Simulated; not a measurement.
# Dielectric response of CaF2 (110) films, part 5 of 5

Wanted: ε of fluorite CaF2 (110) by finite fields on slabs, and the band edges against the vacuum where run.

Plane-wave DFT, PBE, built-in PAW (the session's first sound run).

So far. Step 24 (The bulk with HSE06): The gap is 9.38 eV. Step 25 (Band edges against the vacuum, levels HSE06): The program warns that the averaged potential varies by 0.16 eV in the slab's middle, which these edges carry as an error.

### 26. The same run with other settings: crystal.symmetry = {"detect": false} and basis.xc_grid = 1

This step: plane-wave DFT, PBE, built-in PAW.

System of this step: CaF2 (110), 4 units. The cell holds 12 atoms: 4 Ca and 8 F. Its edges and angles: a = 3.861 Å, b = 5.460 Å, c = 23.791 Å, α = 90.0°, β = 90.0°, γ = 90.0°. It derives from CaF2 (fluorite CaF2). Vacuum lies along c.

A run with a changed input: it repeats the earlier run at 0.1 V/Å, 4 units with crystal.symmetry to detect: false and basis.xc_grid to 1.

input.yaml

```yaml
crystal:
  lattice:
    - [3.86080303, 0.0, 0.0]
    - [0.0, 5.46, 0.0]
    - [0.0, 0.0, 23.7912045379]
  atoms:
    - { symbol: Ca, position: [0.5, 0.5, 0.3843058243] }
    - { symbol: F, position: [0.0, 0.7386249823, 0.3756253889] }
    - { symbol: F, position: [0.0, 0.2613750177, 0.3756253889] }
    - { symbol: Ca, position: [0.0, 0.0, 0.4534064257] }
    - { symbol: F, position: [0.5, 0.2494236404, 0.459965687] }
    - { symbol: F, position: [0.5, 0.7505763596, 0.459965687] }
    - { symbol: Ca, position: [0.5, 0.5, 0.5465935829] }
    - { symbol: F, position: [0.0, 0.7494236557, 0.5400343025] }
    - { symbol: F, position: [0.0, 0.2505763443, 0.5400343025] }
    - { symbol: Ca, position: [0.0, 0.0, 0.6156941796] }
    - { symbol: F, position: [0.5, 0.2386249728, 0.6243746153] }
    - { symbol: F, position: [0.5, 0.7613750272, 0.6243746153] }
  symmetry: { detect: false }
kpoints:
  mp_grid: { grid: [8, 6, 1] }
hamiltonian:
  xc: pbe
scf:
  occupations: { method: fixed }
  convergence: { dr2_threshold: 1.0e-10 }
efield:
  axis: 3
  dipole_correction: true
  ramp_position: 0.97
  ramp_width: 0.06
  amplitude: 0.1
output:
  write_potential: true
  write_density: true
  volumetric_format: npy
basis:
  xc_grid: 1
```

Command:

```console
> dft run input.yaml --threads 4 --pin off --max-ram 12288MiB --backend cpu --events-out ev --progress --plain --runs-dir out
```

Numbers of over 12 decimals in the logs are rounded to 6 here.

Output:

```text
[...]
Crystal: 12 atoms, lattice volume = 501.518 Å³
Basis set: ecut = 420 eV, 9829 PW (Γ)
Bands: 60, of which v1, the nominal top of the filled ones, is band 48 counted from 1 (47 counted from 0)
Symmetry: 1 space group operations
k-points: 26 of 48 (time reversal used)
[...]
SCF iter   1: F=—  HF=-13764.455847 eV  |F-HF|=—  |Δ(HF+E_count)|=         —  Δρ=6.54e-2  dr2=2.20e1  ethr=3.10e-3  p=0.099 e·Å  D=3.58e-2 V/Å  ΔV_dip=-0.85 eV  dr2_dipole=1.60e-3  V_vac-E_F(+/−)=14.03/12.71 eV  ⟨swp⟩=7.3  Hψ=5411  notcnv=0  defer=248
[...]
SCF iter  12: F=-13757.732038 eV  HF=-13757.732038 eV  |F-HF|=6.00e-11  |Δ(HF+E_count)|=  4.02e-10  Δρ=1.68e-7  dr2=4.29e-11  ethr=1.00e-12  p=0.054 e·Å  D=1.94e-2 V/Å  ΔV_dip=-0.46 eV  dr2_dipole=4.95e-15  V_vac-E_F(+/−)=7.52/5.81 eV  ⟨swp⟩=30.2  Hψ=10247  notcnv=0
SCF 1 converged in 12 iterations: F = -13757.732038 eV  dr2 = 4.29e-11
[...]
SCF converged after 12 iterations
[...]
Free energy (F): -13757.732038 eV
[...]
Internal energy: -13757.732038 eV  (E = F + TS)
E sigma→0 (E₀):  -13757.732038 eV
Fermi energy:    -3.245431 eV
Dipole field:    D = 0.019441 V/Å  (p = 0.053882 e·Å, saw-weighted, corrected)
Work function:   not extracted (applied field tilts the vacuum); planar V_es + V_field profile in the machine report
[...]
--- Band table (eV; the first three rows and the last of 26) ---
  k-point 0: bands = [... 44 lower, -4.1737, -3.9845, -3.4988, -3.2454, 2.1651, 2.7068, 3.2309, 4.0956, ... 8 higher]
  k-point 1: bands = [... 44 lower, -4.1894, -4.0039, -3.6444, -3.3913, 2.3065, 2.8485, 3.3749, 4.1854, ... 8 higher]
  k-point 2: bands = [... 44 lower, -4.1362, -4.0375, -3.9905, -3.7439, 2.6879, 3.2255, 3.7860, 4.0992, ... 8 higher]
  k-point 25: bands = [... 44 lower, -4.1421, -4.1347, -3.9956, -3.9237, 4.2955, 4.4370, 4.4680, 4.6775, ... 8 higher]
```

Elapsed: 31 s, on 4 threads of Arm Neoverse V1, shared host; peak memory 1.4 GiB; 2 min of CPU time.

This step gave:

```
gap on the k-mesh       : 5.411 eV
dipole along the normal : 0.05388 e·Å
```

| quantity | this run | earlier run | difference |
| --- | --- | --- | --- |
| dipole along the normal (e·Å) | 0.05388 | 0.05388 | -3.6e-9 |
| gap on the k-mesh (eV) | 5.411 | 5.411 | 5.4e-8 |

Nothing in the table moves by 0.01 in its unit (for the dipole 0.5 % and 5e-5 e·Å).

### 27. Varying the input

An input spoilt on purpose, to show how the run answers: it repeats the earlier run at 0.1 V/Å, 4 units with kpoints.mp_grid.kspacing to 0.3, and scf.max_iter set to 50.

input.yaml: that of step 26 with these lines changed.

```diff
@@ -18,5 +18,4 @@
     - { symbol: F, position: [0.5, 0.7613750272, 0.6243746153] }
-  symmetry: { detect: false }
 kpoints:
-  mp_grid: { grid: [8, 6, 1] }
+  mp_grid: { grid: [8, 6, 1], kspacing: 0.3 }
 hamiltonian:
@@ -26,2 +25,3 @@
   convergence: { dr2_threshold: 1.0e-10 }
+  max_iter: 50
 efield:
@@ -36,3 +36 @@
   volumetric_format: npy
-basis:
-  xc_grid: 1
```

Output:

```text
Error: invalid value for `kpoints.mp_grid.kspacing`: mutually exclusive with `grid` — set one or the other
```

The job ended after 0.05 s (4 threads; peak memory 0.068 GiB).

The input was rejected at the start.

The program's message: “Error: invalid value for `kpoints.mp_grid.kspacing`: mutually exclusive with `grid` — set one or the other”

The fault put into the input: a mesh and a spacing both set.

### 28. What came out

```json
{
 "electronic ε from the thickness series": "2.28",
 "static ε from the thickness series": "9.87",
 "local electronic ε, middle of 9 units": "2.27",
 "ionisation energy, levels by PBE": "7.15 eV",
 "electron affinity, levels by PBE": "-0.159 eV",
 "ionisation energy, levels by HSE06": "8.76 eV",
 "electron affinity, levels by HSE06": "-0.617 eV"
}
```

What this shows: The films give an electronic ε of 2.28 and a static ε of 9.87. The slope of the series and the field inside the thickest film give 2.28 and 2.27, in agreement. Ions raise ε from 2.28 to 9.87. The static value rests on two thicknesses alone. HSE06 levels deepen the valence edge by 1.61 eV on the same PBE surface dipole. The bulk conduction edge lies above the vacuum level: a negative electron affinity. The alignment warns that the averaged potential still varies by 0.16 eV in the slab's middle, which the band edges carry as an error. The in-plane lattice constants are held at typed bulk values. Semilocal functionals tend to overestimate the electronic ε a little.

Computed beside measured:

| quantity | measured | PBE, slope of the films |
| --- | --- | --- |
| static dielectric constant (real relative permittivity at 29.25 GHz, 15 K) | 6.483 | 9.87 (+52.3 %) |

Measured values from arxiv:1209.0110 (2012).

**Verdict.** The static dielectric constant is off by +52.3 %: a clear miss. The grades are ours: good and fair within 10 and 25 % for the static dielectric constant. Zero-point motion and thermal motion (measured at up to 15 K) are not in the computed static dielectric constant.

[Logs are printed without paths, hosts, clocks, repeated set-up lines and the standing remarks that a program may print on its own settings, such as how far it seeks lower states.]

[Hosts, paths, dates, database ids (printed as entryN), source tags and the programs' standing remarks are cut or masked in the printed files.]

[Maps of the electrostatic potential energy from the program leave out the sawtooth potential of an applied field or a dipole correction, so their vacuum need not be flat; planar profiles and work functions include it.]
